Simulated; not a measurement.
# Cost against accuracy in the optics of BAs, part 2 of 2

Aim: to see which settings the spectrum of BAs depends on, and what each costs.

DFT, PBE, plane-wave PAW, default files, scalar-relativistic, independent-particle optical response without local fields.

So far. Step 6 (Scissors of 1.6 eV): ε∞ goes from 10.1 to 8.11, the least direct gap goes from 3.28 to 4.88 eV, the onset goes from 3.28 to 4.88 eV and the main peak goes from 5.59 to 7.19 eV, at about the same cost.

**7. Scissors of 2 eV**

input.yaml

```yaml
crystal:
  lattice:
    - [0.0, 2.3885, 2.3885]
    - [2.3885, 0.0, 2.3885]
    - [2.3885, 2.3885, 0.0]
  atoms:
    - { symbol: As, position: [0.75, 0.75, 0.75] }
    - { symbol: B, position: [0.0, 0.0, 0.0] }
kpoints:
  mp_grid: { grid: [9, 9, 9] }
scf:
  occupations: { method: fixed }
hamiltonian:
  xc: pbe
  pseudopotentials: { kind: paw }
output:
  optics:
    e_range: [0, 14]
    de: 0.05
    sigma: 0.1
    scissors: 2.0
    nscf_kmesh: { grid: [8, 8, 8] }
    bands: { spectra_wanted_up_to: 14 }
```

Run with:

```sh
$ dft run input.yaml --threads 4 --pin off --max-ram 8192MiB --backend cpu --events-out ev --progress --plain --runs-dir out
```

Numbers of over 12 decimals in the logs are rounded to 6 here.

What it wrote:

```text
[...]
Crystal: 2 atoms, lattice volume = 27.252 Å³
Basis set: ecut = 420 eV, 531 PW (Γ)
Bands: 13, of which v1, the nominal top of the filled ones, is band 9 counted from 1 (8 counted from 0)
[...]
k-points: 35 of 729 (time reversal used)
[...]
SCF 1 converged in 7 iterations: F = -5012.099658 eV  dr2 = 3.73e-12
[...]
SCF converged after 7 iterations
Free energy (F): -5012.099658 eV
[...]
Fermi energy:    11.126074 eV
[...]
(head of the table of spectra)
# eps_inf(xx yy zz) = 7.744919 7.744919 7.744919
# eps_inf_bands = all
# eps_inf_summed_bands(xx yy zz) = 7.688033 7.688033 7.688033
# eps_inf_completed(xx yy zz) = 7.744919 7.744919 7.744919
# k_sum = mesh_cells
# eps2_relative_error = 0.0045
# eps_inf_relative_error = 0.0040
# f_sum_n_eff(xx yy zz) = 7.923986 7.923986 7.923986 of n_electrons = 18.000000
# f_sum_n_eff_momentum_only(xx yy zz) = 8.011718 8.011718 8.011718
# n_bands = 18
# n_bands_set_by = photon_energy
# valid_up_to_ev = 16.130167
# evaluated_top_ev = 61.150000
# all_electron_strengths = true
# band_completion = completed
# lanczos_steps = 6
# wanted_up_to_ev = 14.000000
# change_inside_cells = 0.0002 (estimated)
```

Elapsed: 2.2 s, on 4 threads of Intel Xeon Platinum 8488C (Sapphire Rapids), shared host; peak memory 0.5 GiB.

This step gave:

```
electronic dielectric constant ε∞, mean over x, y and z (by symmetry where fewer were run) : 7.745
absorption onset, first axis (α over 10⁴ cm⁻¹, or the direct gap if that lies higher)      : 5.281 eV
main peak of Im epsilon, first axis                                                        : 7.589 eV
least direct gap on the mesh                                                               : 5.281 eV
bands summed                                                                               : 18
spectra valid up to                                                                        : 16.13 eV
electrons in the f-sum                                                                     : 7.924
```

The Im ε has structure finer than the step of the table below, so its rows give means over 0.5 eV, whole bins alone (the curve runs from 0 to 14 eV). Peaks (eV: height): base run 5.60: 48.4; scissors of 2 eV 7.60: 48.4.

The runs together. The Im ε by photon energy; means over each step:

```
photon energy (eV)  base run  scissors of 2 eV
               2.5         0                 0
               3.0    0.0619                 0
               3.5      3.72                 0
               4.0      8.68                 0
               4.5      14.6                 0
               5.0      18.0            0.0618
               5.5      34.8              3.72
               6.0      20.7              8.67
               6.5      14.8              14.5
               7.0      11.5              18.0
               7.5      8.55              34.8
               8.0      5.98              20.7
               8.5      4.47              14.8
               9.0      3.45              11.5
               9.5      2.74              8.55
              10.0      2.22              5.98
              10.5      1.75              4.47
              11.0      1.86              3.45
              11.5      1.59              2.74
              12.0      1.33              2.22
              12.5      1.24              1.75
              13.0      1.16              1.86
              13.5      1.01              1.59
```

ε∞ goes from 10.1 to 7.74, the least direct gap goes from 3.28 to 5.28 eV, the onset goes from 3.28 to 5.28 eV and the main peak goes from 5.59 to 7.59 eV, at about the same cost.

**8. Cost and result**

Times are for 4 threads of Intel Xeon Platinum 8488C (Sapphire Rapids), shared host. The runs compared:

```
no.                 run  electronic dielectric constant ε∞, mean over x, y and z (by symmetry where fewer were run)  absorption onset, first axis (α over 10⁴ cm⁻¹, or the direct gap if that lies higher) (eV)  main peak of Im epsilon, first axis (eV)   time  memory (GiB)
  1            spectrum                                                                                       10.10                                                                                       3.281                                     5.589  2.2 s          0.50
  2  scissors of 0.4 eV                                                                                       9.497                                                                                       3.681                                     5.989  2.2 s          0.51
  3  scissors of 0.8 eV                                                                                       8.974                                                                                       4.081                                     6.389  2.2 s          0.48
  4  scissors of 1.2 eV                                                                                       8.515                                                                                       4.481                                     6.789  2.2 s          0.48
  5  scissors of 1.6 eV                                                                                       8.108                                                                                       4.881                                     7.189  2.2 s          0.50
  6    scissors of 2 eV                                                                                       7.745                                                                                       5.281                                     7.589  2.2 s          0.50
```

**9. Results**

| Property | Result |
| --- | --- |
| electronic dielectric constant ε∞, mean over x, y and z (by symmetry where fewer were run) (independent particles) | 10.1 |
| absorption onset, first axis (α over 10⁴ cm⁻¹, or the direct gap if that lies higher) | 3.28 eV |
| main peak of Im epsilon, first axis | 5.59 eV |
| photocurrent from vertical transitions in a film 500 nm thick on a perfect mirror (two passes), AM1.5G, no front reflection, all carriers collected | 0.864 mA/cm² |

In words: ε∞ moves most in “scissors of 2 eV” (-23 %), “scissors of 1.6 eV” (-20 %) and “scissors of 1.2 eV” (-16 %). Lines 0.1 eV wide carry a tail of absorption under the direct gap, past the threshold already at 3.20 eV. Across the runs of step 8 the electronic dielectric constant ε∞, mean over x, y and z (by symmetry where fewer were run) runs from 7.74 (scissors of 2 eV) to 10.1 (spectrum). Excitons and phonon-assisted transitions are missing, and so are local fields; PBE gaps are as a rule too small, which pulls the onset down and ε∞ up. In the base run ε includes the program's bounded estimate of what the bands above those summed add.

[Logs are printed without paths, hosts, clocks, repeated set-up lines and the standing remarks that a program may print on its own settings, such as how far it seeks lower states.]

[Hosts, paths, dates, database ids (printed as entryN), source tags and the programs' standing remarks are cut or masked in the printed files.]
